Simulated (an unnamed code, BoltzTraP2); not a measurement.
# InP: band edges, effective masses and transport

How do electrons and holes move in InP? Find the band edges, their curvature and the transport coefficients against doping.

Method: DFT LDA, scalar-relativistic, plane waves, PAW, in the unnamed code.

The database entry behind the starting cell differs from later determinations by our own check (0.1 to 0.3 % short, probably kX units), so it need not match the best structure at ambient conditions.

## (1) The starting structure

Symmetry: F-43m, No. 216, cubic system. Conventional cell: a = 5.861 Å, b = 5.861 Å, c = 5.861 Å, α = 90.00°, β = 90.00°, γ = 90.00°. In has 4 P at 2.54 Å nearest. Nearest to P lie 4 In at 2.54 Å. Farther neighbours are not listed.

## (2) A first look on a coarse mesh

A coarse mesh with broad smearing shows cheaply whether there is a gap and how far the cell is from rest. The later settings follow from it.

The input, input.yaml:

```yaml
crystal:
  lattice:
    - [0.0, 2.9305, 2.9305]
    - [2.9305, 0.0, 2.9305]
    - [2.9305, 2.9305, 0.0]
  atoms:
    - { symbol: In, position: [0.0, 0.0, 0.0] }
    - { symbol: P, position: [0.75, 0.75, 0.75] }
kpoints:
  mp_grid: { grid: [6, 6, 6] }
hamiltonian:
  xc: lda
scf:
  occupations: { method: gaussian, width: 0.05 }
output:
  forces: true
  stress: true
  eigenvalues: true
```

Started as:

```bash
$ dft run input.yaml --threads 2 --pin off --max-ram 5120MiB --backend cpu --events-out ev --progress --plain --runs-dir out
```

Numbers of over 12 decimals in the logs are rounded to 6 here.

Output:

```text
Engine: dft, x86_64-unknown-linux-gnu
Pseudopotentials: kind: paw
Pseudopotential: In, paw, valence charge 13, recommended cutoff 420 eV (normal), In.paw
Pseudopotential: P, paw, valence charge 5, recommended cutoff 420 eV (normal), P.paw
Functional definition: SPW92
  exchange = slater_x
  correlation = pw_c
Crystal: 2 atoms, lattice volume = 50.333 Å³
Basis set: ecut = 420 eV, 941 PW (Γ)
Bands: 13, of which v1, the nominal top of the filled ones, is band 9 counted from 1 (8 counted from 0)
Symmetry: 24 space group operations
Space group: F-43m (ITA 216), of the structure as read, at distance tolerance 3.7e-5 Å
k-points: 16 of 216 (time reversal used)
Non-local potential: In, projectors of the file, l = 0: 2, l = 1: 2, l = 2: 2, l = 3: 2
Non-local potential: P, projectors of the file, l = 0: 2, l = 1: 2, l = 2: 2
PAW form: soft (Blöchl's): semilocal exchange-correlation on the pseudo side does not see the compensation charge
PAW frozen core: In, regenerated for the run's functional, and the local potential with it (the file was generated under x = pbe(κ = 0.804, μ = 0.219515), c = pbe(β = 0.066725))
PAW frozen core: P, regenerated for the run's functional, and the local potential with it (the file was generated under x = pbe(κ = 0.804, μ = 0.219515), c = pbe(β = 0.066725))
PAW one-centre angular grid: In, 590 points (default); XC on 64 Gauss nodes
PAW one-centre angular grid: P, 110 points (default); XC on 64 Gauss nodes
Initial density: superposition of atomic densities (neutral atoms: chi_scale 0, normalization atom), corrected by the library's trained network
Initial wavefunctions: pseudopotential atomic-orbital guess
Functional: x = slater, c = lda
SCF iter   1: F=—  HF=-6183.546312 eV  |F-HF|=—  |Δ(HF+E_count)|=         —  Δρ=8.01e-3  dr2=3.29e-2  ethr=1.77e-3  ⟨swp⟩=6.1  Hψ=1379  notcnv=0
preconditioner: auto → none  [insulator: Δε(μ)=0.419 eV  Ē_g=14.579 eV  σ=0.050 eV  W_gap=1.00  n_scr=14 (ndim 8)  ℏωp=22.2 eV  f_vac=0.021  D(μ)=0.00/eV (n_scr^D=0)  ε∞_Penn≈3.3]
SCF iter   2: F=—  HF=-6183.535196 eV  |F-HF|=—  |Δ(HF+E_count)|=   1.11e-2  Δρ=2.55e-3  dr2=1.83e-3  ethr=1.83e-4  ⟨swp⟩=2.9  Hψ=500  notcnv=0
SCF iter   3: F=—  HF=-6183.534741 eV  |F-HF|=—  |Δ(HF+E_count)|=   4.56e-4  Δρ=8.03e-4  dr2=3.19e-4  ethr=1.02e-5  ⟨swp⟩=2.3  Hψ=378  notcnv=0
SCF iter   4: F=—  HF=-6183.534666 eV  |F-HF|=—  |Δ(HF+E_count)|=   7.44e-5  Δρ=2.60e-4  dr2=2.21e-5  ethr=1.77e-6  ⟨swp⟩=2.8  Hψ=347  notcnv=0
SCF iter   5: F=—  HF=-6183.534660 eV  |F-HF|=—  |Δ(HF+E_count)|=   6.00e-6  Δρ=2.22e-5  dr2=2.15e-7  ethr=1.23e-7  ⟨swp⟩=2.8  Hψ=366  notcnv=0
SCF iter   6: F=-6183.534660 eV  HF=-6183.534660 eV  |F-HF|=2.08e-10  |Δ(HF+E_count)|=   3.29e-9  Δρ=1.96e-6  dr2=1.28e-9  ethr=5.56e-10  ⟨swp⟩=6.9  Hψ=1032  notcnv=0
SCF 1 converged in 6 iterations: F = -6183.534660 eV  dr2 = 1.28e-9
  greatest PAW one-centre occupation: 0.982 electrons in one spin orbital (limit 2), on the In atom at site 0 (counted from 0), in its partial waves of l = 2
SCF converged after 6 iterations
Free energy (F): -6183.534660 eV
Harris-Foulkes:  -6183.534660 eV  (|F-HF|=2.08e-10)
Internal energy: -6183.534660 eV  (E = F + TS)
E sigma→0 (E₀):  -6183.534660 eV
Fermi energy:    6.991546 eV
--- Per-component energies (eV) ---
  E_band       = -56.899098
  E_kinetic    = 314.421116
  E_local      = -1402.872606  (includes V_loc(G=0)·N_el)
  E_nonlocal   = 405.699129
  E_hartree    = 550.223660
  E_xc         = -274.314785
  E_vxc        = -161.524790  (∫ρ·V_xc dr)
  E_paw        = -4556.384805  (= ΣΔE_a)
  E_vpaw       = -313.068654  (= ΣTr[D̂ρ^β])
  E_aug_tail   = 0.000029  (compensation charges beyond the density's cutoff)
  E_ewald      = -1220.708286
  E_core_change = 0.401888  (= ΣΔE_core)
  E_smearing   = -0.000000  (= −TS)
  E_closure    = -0.000000  (closes the sum)
  Σ components = -6183.534660   (vs F -6183.534660, Δ=0.00e0)
--- Forces (eV/Å), atoms counted from 1 ---
  atom   1  In    -0.00000000     0.00000000     0.00000000
  atom   2  P      0.00000000    -0.00000000     0.00000000
  max |Σ_I F_I| component: 3.70e-17 eV/Å
--- Stress (GPa, compression-positive) ---
       -1.212966       0.000000      -0.000000
       -0.000000      -1.212966       0.000000
       -0.000000       0.000000      -1.212966
  P = ⅓ Tr σ = -1.2130 GPa (-12.130 kbar)
--- Band table (eV; the first three rows and the last of 16) ---
  k-point 0: bands = [... 5 lower, -4.8097, 6.7495, 6.7495, 6.7495, 7.2279, 10.7018, 10.7018, 10.7018]
  k-point 1: bands = [... 5 lower, -4.4937, 4.4872, 6.4365, 6.4365, 8.3691, 11.0920, 11.1472, 11.1473]
  k-point 2: bands = [... 5 lower, -3.6742, 2.0903, 5.9557, 5.9557, 8.2092, 11.4974, 11.4974, 12.8420]
  k-point 15: bands = [... 5 lower, -2.3230, 0.9770, 3.8909, 3.9055, 9.8900, 10.2399, 13.3914, 13.6645]
```

Elapsed: 0.57 s, on 2 threads of Intel Xeon 6975P-C (Granite Rapids), shared host; peak memory 0.34 GiB; 0.96 s of CPU time.

Numbers from this step:

```yaml
free_energy: -6183.5347 eV
pressure: -1.213 GPa
energy_per_atom: -3091.7673 eV
volume_per_atom: 25.17 Å³
vbm_k: 0, 0, 0
cbm_k: 0, 0, 0
gap_on_the_ground_state_mesh: 0.4784 eV
direct_gap_on_the_ground_state_mesh: 0.4784 eV
```

The cell starts stretched (-1.2 GPa), and the mesh shows a gap of 0.48 eV.

## (3) The cell as tabulated

The cell keeps its given size, so that the results do not carry the functional's error in volume. Symmetry or small forces leave the ions in place.

input.yaml, the sections that differ from step 2:

```yaml
kpoints:
  mp_grid: { grid: [10, 10, 10] }
scf:
  occupations: { method: gaussian, width: 0.02 }
output:
  forces: true
  stress: true
  eigenvalues: true
  populations: true
  write_density: true
  write_potential: true
  elf: true
  volumetric_format: npy
# crystal, hamiltonian: as in step 2
```

Output:

```text
[...]
Crystal: 2 atoms, lattice volume = 50.333 Å³
Basis set: ecut = 420 eV, 941 PW (Γ)
Bands: 13, of which v1, the nominal top of the filled ones, is band 9 counted from 1 (8 counted from 0)
Symmetry: 24 space group operations
[...]
k-points: 47 of 1000 (time reversal used)
[...]
SCF iter   1: F=—  HF=-6183.562407 eV  |F-HF|=—  |Δ(HF+E_count)|=         —  Δρ=8.20e-3  dr2=3.64e-2  ethr=1.77e-3  ⟨swp⟩=6.3  Hψ=4170  notcnv=0
[...]
SCF iter   6: F=-6183.549331 eV  HF=-6183.549331 eV  |F-HF|=6.27e-9  |Δ(HF+E_count)|=   1.37e-8  Δρ=4.53e-6  dr2=9.50e-9  ethr=5.56e-10  ⟨swp⟩=11.3  Hψ=4683  notcnv=0
SCF 1 converged in 6 iterations: F = -6183.549331 eV  dr2 = 9.50e-9
[...]
SCF converged after 6 iterations
Free energy (F): -6183.549331 eV
[...]
Internal energy: -6183.549331 eV  (E = F + TS)
E sigma→0 (E₀):  -6183.549331 eV
Fermi energy:    6.982906 eV
[...]
--- Stress (GPa, compression-positive) ---
       -1.198181       0.000000      -0.000000
       -0.000000      -1.198181       0.000000
       -0.000000       0.000000      -1.198181
  P = ⅓ Tr σ = -1.1982 GPa (-11.982 kbar)
--- Band table (eV; the first three rows and the last of 47) ---
  k-point 0: bands = [... 5 lower, -4.8165, 6.7413, 6.7413, 6.7413, 7.2236, 10.7000, 10.7000, 10.7000]
  k-point 1: bands = [... 5 lower, -4.7006, 5.5095, 6.6135, 6.6135, 8.0718, 10.7593, 10.8897, 10.8897]
  k-point 2: bands = [... 5 lower, -4.3673, 3.9675, 6.3253, 6.3253, 8.3924, 11.2690, 11.2690, 11.3740]
  k-point 46: bands = [... 5 lower, -2.3188, 0.9987, 3.7933, 3.8170, 10.4038, 10.6556, 12.7376, 13.1745]
--- Löwdin populations: 2 sites ---
  site symbol       q [e]
     0     In     12.7527
     1      P      5.2041
  spilling = 0.002397 (of n_electrons = 18.000000)
```

The job ended after 1.7 s (2 threads; peak memory 0.38 GiB; 3.1 s of CPU time).

This step gave:

```yaml
free_energy: -6183.5493 eV
pressure: -1.198 GPa
energy_per_atom: -3091.7747 eV
gap_on_the_ground_state_mesh: 0.4823 eV
direct_gap_on_the_ground_state_mesh: 0.4823 eV
```

ELF in the ac plane of a cell with a along [110], b along [-110] and c along [001] of the cube at fractional y = 0.000, with atoms of In and P within 0.2 Å of it. It is the smooth field of the valence electrons, not physical close to the nuclei.

Ten even steps from '0' (0.00) to '9' (0.86), each cell a mean:
```
01222222221002222222220
12221001232123221012232
22210000122222210001222
22110000112222100000122
11000000001111000000011
00000000000000000000000
00001110000000001110000
00013443100000123432000
00146776410001357875300
01468888631002578887520
12687447852114785458741
23795005973225882028852
23797118973225894049842
22489779842223699799632
01258998521012379997321
00235665320001246664210
```
Columns run along a (8.3 Å), rows up along c (5.9 Å), edges of the conventional cell, whose origin can differ from the input's. Atoms in or near the plane, at fractional coordinates: In at (0.50, 0.00), In at (0.00, 0.00), P at (0.75, 0.25), P at (0.25, 0.25).

Valence density in the ac plane of a cell with a along [110], b along [-110] and c along [001] of the cube at fractional y = 0.000, with atoms of In and P within 0.2 Å of it. It is the smooth field of the valence electrons, not physical close to the nuclei.

Values in units of 1e0 e/Å³, 9 rows by 16 columns, each cell a mean:
```
5.8 1.5 0.2 0.1 0.1 0.1 0.7 4.4 5.8 1.5 0.2 0.1 0.1 0.1 0.7 4.4
0.5 0.2 0.1 0.0 0.0 0.0 0.1 0.4 0.5 0.2 0.1 0.0 0.0 0.0 0.1 0.4
0.1 0.1 0.0 0.0 0.0 0.0 0.0 0.1 0.1 0.1 0.0 0.0 0.0 0.0 0.0 0.1
0.0 0.0 0.0 0.0 0.0 0.0 0.0 0.0 0.0 0.0 0.0 0.0 0.0 0.0 0.0 0.0
0.0 0.0 0.1 0.2 0.2 0.1 0.0 0.0 0.0 0.0 0.1 0.2 0.2 0.1 0.0 0.0
0.0 0.1 0.3 0.5 0.6 0.4 0.1 0.0 0.0 0.1 0.3 0.5 0.6 0.4 0.1 0.0
0.1 0.2 0.5 0.4 0.2 0.6 0.3 0.1 0.1 0.2 0.5 0.4 0.2 0.6 0.3 0.1
1.0 0.5 0.6 0.6 0.6 0.6 0.5 0.8 1.0 0.5 0.6 0.6 0.6 0.6 0.5 0.8
7.9 2.0 0.4 0.3 0.3 0.3 1.0 6.0 7.9 2.0 0.4 0.3 0.3 0.3 1.0 6.0
```
Columns run along a (8.3 Å), rows up along c (5.9 Å), edges of the conventional cell, whose origin can differ from the input's. Atoms in or near the plane, at fractional coordinates: In at (0.50, 0.00), In at (0.00, 0.00), P at (0.75, 0.25), P at (0.25, 0.25).

Electrostatic potential energy in the ac plane of a cell with a along [110], b along [-110] and c along [001] of the cube at fractional y = 0.000, with atoms of In and P within 0.2 Å of it. With pseudopotentials it is smooth inside the atoms' cores, unlike the true potential.

Ten even steps from '0' (-51 eV) to '9' (11 eV), each cell a mean:
```
22589999852223799999732
34799999974336899999853
78899999987778999999987
99999999999999999999999
99999999999999999999999
99999999999999999999999
99999999999999999999999
99999999999999999999999
99999999999999999999999
99998668999999987678999
99984114899999962026999
99971001799999840004899
88972002798889850005898
56886336886557874247875
23688888863224788888742
22589999852223799999732
```
Columns run along a (8.3 Å; values clipped at the 3rd and 97th percentile), rows up along c (5.9 Å), edges of the conventional cell, whose origin can differ from the input's. Atoms in or near the plane, at fractional coordinates: In at (0.50, 0.00), In at (0.00, 0.00), P at (0.75, 0.25), P at (0.25, 0.25).

## (4) Bands over the whole zone

A mesh of 20×20×20 points at fixed density shows where the extrema lie and feeds the interpolation.

input.yaml, the sections that differ from step 3:

```yaml
kpoints:
  mp_grid: { grid: [10, 10, 10] }
  band_path:
    path:
      - [[0.0, 0.0, 0.0], [-0.5, -0.5, 0.0], [-0.375, -0.375, 0.25]]
      - [[-0.375, 0.0, 0.375], [0.0, 0.0, 0.0], [0.0, 0.0, 0.5], [-0.5, -0.25, 0.25], [-0.5, -0.5, 0.0]]
    npoints: 8
scf:
  occupations: { method: gaussian, width: 0.01 }
  n_extra_bands: 8
output:
  eigenvalues: true
  boltztrap: { nscf_kmesh: [20, 20, 20] }
checkpoint:
  read: start.run
  write: ck
  compress: false
  write_wavefunctions: false
  write_every: 100000
# crystal, hamiltonian: as in step 3
```

Output:

```text
[...]
Crystal: 2 atoms, lattice volume = 50.333 Å³
Basis set: ecut = 420 eV, 941 PW (Γ)
Bands: 17, of which v1, the nominal top of the filled ones, is band 9 counted from 1 (8 counted from 0)
Symmetry: 24 space group operations
[...]
k-points: 47 of 1000 (time reversal used)
[...]
Stability of the state it starts from, as read at its close in the unpolarized treatment: not read negative (Ritz values of 1 − χ₀K, real part plus size of imaginary part, from 1.0 to 1.8, by its mixing steps under the symmetry group of the SCF that read it)
[...]
iter 1 solved again at ethr=3.38e-6 eV; its pass at ethr=3.10e-3 eV (dr2=6.09e-4 eV) is discarded
SCF iter   1: F=—  HF=-6183.549327 eV  |F-HF|=—  |Δ(HF+E_count)|=         —  Δρ=3.31e-6  dr2=5.29e-9  ethr=3.38e-6  ⟨swp⟩=3.1  Hψ=7449  notcnv=0
eigensolver tolerance schedule: the retry pair's looser diagonalisation over-reported the residual by 115111.67 of it (diagonalisation noise at an unbounded share of the residual, at the tolerance the schedule requests for it); recorded, not acted on — ethr = c·dr2/N_el stays at c = 1.0e-1
[...]
SCF iter   2: F=—  HF=-6183.549331 eV  |F-HF|=—  |Δ(HF+E_count)|=   4.20e-6  Δρ=2.91e-6  dr2=2.28e-9  ethr=2.94e-11  ⟨swp⟩=6.7  Hψ=3563  notcnv=0
SCF iter   3: F=-6183.549331 eV  HF=-6183.549331 eV  |F-HF|=5.46e-11  |Δ(HF+E_count)|=  8.63e-10  Δρ=5.92e-7  dr2=1.49e-10  ethr=1.27e-11  ⟨swp⟩=1.1  Hψ=2028  notcnv=0
SCF 1 converged in 3 iterations: F = -6183.549331 eV  dr2 = 1.49e-10
[...]
NSCF: frozen V_eff on 50 k-points
[...]
SCF converged after 3 iterations
Free energy (F): -6183.549331 eV
[...]
Internal energy: -6183.549331 eV  (E = F + TS)
E sigma→0 (E₀):  -6183.549331 eV
Fermi energy:    6.982608 eV
[...]
--- Band table (eV; the first three rows and the last of 47) ---
  k-point 0: bands = [... 5 lower, -4.8165, 6.7414, 6.7414, 6.7414, 7.2236, 10.7000, 10.7000, 10.7000, ... 4 higher]
  k-point 1: bands = [... 5 lower, -4.7006, 5.5095, 6.6136, 6.6136, 8.0718, 10.7593, 10.8897, 10.8897, ... 4 higher]
  k-point 2: bands = [... 5 lower, -4.3672, 3.9675, 6.3253, 6.3253, 8.3924, 11.2691, 11.2691, 11.3740, ... 4 higher]
  k-point 46: bands = [... 5 lower, -2.3188, 0.9988, 3.7933, 3.8171, 10.4038, 10.6557, 12.7376, 13.1745, ... 4 higher]
```

Wall time 5.3 s (2 threads); peak memory 0.38 GiB.

Electronic bands along the path, in eV, zero at the Fermi level of the run; v1 is the highest filled band, c1 the lowest empty one:

| point | v3 | v2 | v1 | c1 | c2 | c3 | c4 |
| --- | --- | --- | --- | --- | --- | --- | --- |
| Γ | -0.24 | -0.24 | -0.24 | 0.24 | 3.72 | 3.72 | 3.72 |
| halfway | -3.67 | -1.68 | -1.68 | 2.08 | 2.74 | 6.01 | 6.01 |
| X | -6.12 | -2.60 | -2.60 | 1.36 | 1.88 | 8.74 | 9.17 |
| halfway | -6.08 | -3.04 | -2.50 | 1.64 | 2.49 | 7.97 | 8.33 |
| U | -5.97 | -3.61 | -2.21 | 1.96 | 4.03 | 7.12 | 7.16 |
| jump to K | -5.97 | -3.61 | -2.21 | 1.96 | 4.03 | 7.12 | 7.16 |
| halfway | -4.12 | -2.30 | -0.82 | 2.44 | 4.29 | 4.63 | 4.83 |
| Γ | -0.24 | -0.24 | -0.24 | 0.24 | 3.72 | 3.72 | 3.72 |
| halfway | -3.77 | -0.81 | -0.81 | 1.37 | 4.43 | 4.43 | 4.92 |
| L | -6.08 | -1.23 | -1.23 | 1.07 | 4.46 | 4.46 | 6.66 |
| halfway | -5.90 | -3.00 | -1.91 | 2.79 | 3.80 | 5.52 | 6.84 |
| W | -5.97 | -3.25 | -3.21 | 3.94 | 4.02 | 5.16 | 5.80 |
| halfway | -6.05 | -2.94 | -2.94 | 2.30 | 2.73 | 7.27 | 7.33 |
| X | -6.12 | -2.60 | -2.60 | 1.36 | 1.88 | 8.74 | 9.17 |

The electronic bands as a text plot (rows in eV, shown from -6.1 to 3.7 only):

```
    3.5 |++              +         +++++                +  ++
    3.1 |  ++                                          +    +
    2.7 |    +++++     ++   ++++                      +      +
    2.3 |    +++  +        +    +                    +       +++
    1.9 |  ++   ++ ++++ +++      ++                 +         + +
    1.5 |         ++++++           ++      ++++   ++           ++
    1.1 | +                          +   ++    +++
    0.6 |                               +
    0.2 |+                            ++
   -0.2 |*                         ******
   -0.6 | ***                    **  *   ***
   -1.0 | *                   ***  ***  *   ****
   -1.4 |    *              **   **             *****
   -1.8 |  ** **           *             **         ***
   -2.2 |       ***      **     *  **                  *
   -2.6 |    *     ******                  *         *  *     ***
   -3.0 |              **     ** **                   *  *****
   -3.5 |                ** **                         ***
   -3.9 |     **           *                *
   -4.3 |                       *
   -4.7 |       **                           **
   -5.1 |         *           **
   -5.5 |                   **                 *
   -5.9 |          *********                    *****************
         Γ           X  U|K            Γ         L        W     X
```

The path shows a direct gap of 0.48 eV (valence top at Γ, conduction bottom at Γ).

[end of part 1 of 2]

[Launcher and loader lines and one remark on files are left out of these logs.]

[Logs are printed without paths, hosts, clocks, repeated set-up lines and the standing remarks that a program may print on its own settings, such as how far it seeks lower states.]

[Hosts, paths, dates, database ids (printed as entryN), source tags and the programs' standing remarks are cut or masked in the printed files.]
